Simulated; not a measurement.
Planning a run of the program on Lu2CCl2 (layers cut from the bulk crystal). The input:

```yaml
crystal:
  lattice:
    - [3.5308224587, 0.0, 0.0]
    - [-1.7654112294, 3.0577819455, 0.0]
    - [0.0, 0.0, 35.2]
  atoms:
    - { symbol: Cl, position: [0.2762067727, 0.7237932273, 0.4147911811] }
    - { symbol: Lu, position: [0.9428734393, 0.0571265607, 0.4635571155] }
    - { symbol: C, position: [0.609540106, 0.390459894, 0.5] }
    - { symbol: Lu, position: [0.2762067727, 0.7237932273, 0.5364428845] }
    - { symbol: Cl, position: [0.9428734393, 0.0571265607, 0.5852088189] }
  periodic: [true, true, false]
kpoints:
  mp_grid: { grid: [9, 9, 1] }
  band_path:
    path:
      - [0, 0, 0]
      - [0.5, 0, 0]
      - [0.3333333333333, 0.3333333333333, 0]
      - [0, 0, 0]
    npoints: 10
hamiltonian:
  xc: pbesol
scf:
  occupations: { method: fermi_dirac, width: 0.02 }
  n_extra_bands: 10
magnetization:
  noncollinear: true
  spin_orbit: true
output:
  eigenvalues: true
  forces: true
  stress: true
```

```sh
dft run input.yaml --threads 4 --pin off --max-ram 17510MiB --backend cpu --events-out ev --progress --plain --runs-dir out
```

Question: How long will it take on 4 threads of Arm Neoverse V2, shared host, and how much memory?

It took 93 s; on shared hardware allow 46 s to 3.1 min. Peak host memory was 2.1 GiB. The sizes that set the cost: 7383 plane waves a state, 12 irreducible k points and 10 SCF cycles.

[Paths, hosts, dates, memory and timing lines, banners, echoed tables and standing remarks are left out of the program output.]

[Logs are printed without paths, hosts, clocks, repeated set-up lines and the standing remarks that a program may print on its own settings, such as how far it seeks lower states.]

[Runs of the session that timed out or met a known fault of the program may be left out.]

[Cells called generated may have been cut or substituted from an entry of the Crystallography Open Database or the Materials Project.]

[Hosts, paths, dates, database ids (printed as entryN), source tags and the programs' standing remarks are cut or masked in the printed files.]
